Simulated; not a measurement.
Computed results, one entry a study.

```xyz
2
Lattice="3.626 0.000 0.000 -1.813 3.141 0.000 0.000 0.000 5.651" Properties=species:S:1:pos:R:3 pbc="T T T" subject="Which settings matter for the resistivity of Tb (P6_3/mmc)" method="DFT PBE, scalar-relativistic, plane waves, norm-conserving pseudopotentials, 4f of the trivalent lanthanide in the core" program="unnamed code" settings_of_one_run="cutoff 680.285 eV, 12×12×6 k-mesh, Methfessel-Paxton occupations, smearing width 0.2 eV, 12×12×8 scattering mesh, 3×3×2 q-mesh" cost="17 runs, 33 min in all on 4 threads of Arm Neoverse V2, shared host (the runs of this entry)" notes="This run has no spin polarisation, although Tb can carry a moment. The resistivity is not converged: the component that moves most changes by 36 % between the two finest meshes at 300 K. Spin-disorder or residual scattering, left out here, can add to the phonon part. At 800 K the mean free path from ρℓ/ρ falls to about 0.62 nm in the direction where it is shortest, a few atomic spacings, where real metals begin to saturate below the Boltzmann values. In the run quoted no mode is imaginary at the wavevectors of the 3×3×2 mesh; another run of the session found or stopped at an imaginary mode. Only scattering by harmonic phonons counts; impurities, grain boundaries and thermal expansion are left out." run="PBE, q 3×3×2, k 12×12×6, scattering 12×12×8 (k mesh 12×12×6)" coupling_constant_lambda="0.844" log_mean_phonon_energy_omega_log="7.76 meV" states_at_the_fermi_level="1.85 states/eV/spin/cell" resistivity_at_300_k="69.3, 69.3, 40.1 μΩ cm (xx, yy, zz)" drude_plasma_energy="3.90, 3.90, 5.07 eV (xx, yy, zz)" resistivity_times_mean_free_path="12.7, 12.7, 6.69 × 10⁻¹⁶ Ω m² (xx, yy, zz)" change_between_its_two_finest_scattering_meshes="λ 2 %, resistivity at 300 K 36 %" time_of_that_run="4.3 min"
Tb    0.000    2.094    1.413
Tb    1.813    1.047    4.238
```

[Logs are printed without paths, hosts, clocks, repeated set-up lines and the standing remarks that a program may print on its own settings, such as how far it seeks lower states.]

[Hosts, paths, dates, database ids (printed as entryN), source tags and the programs' standing remarks are cut or masked in the printed files.]
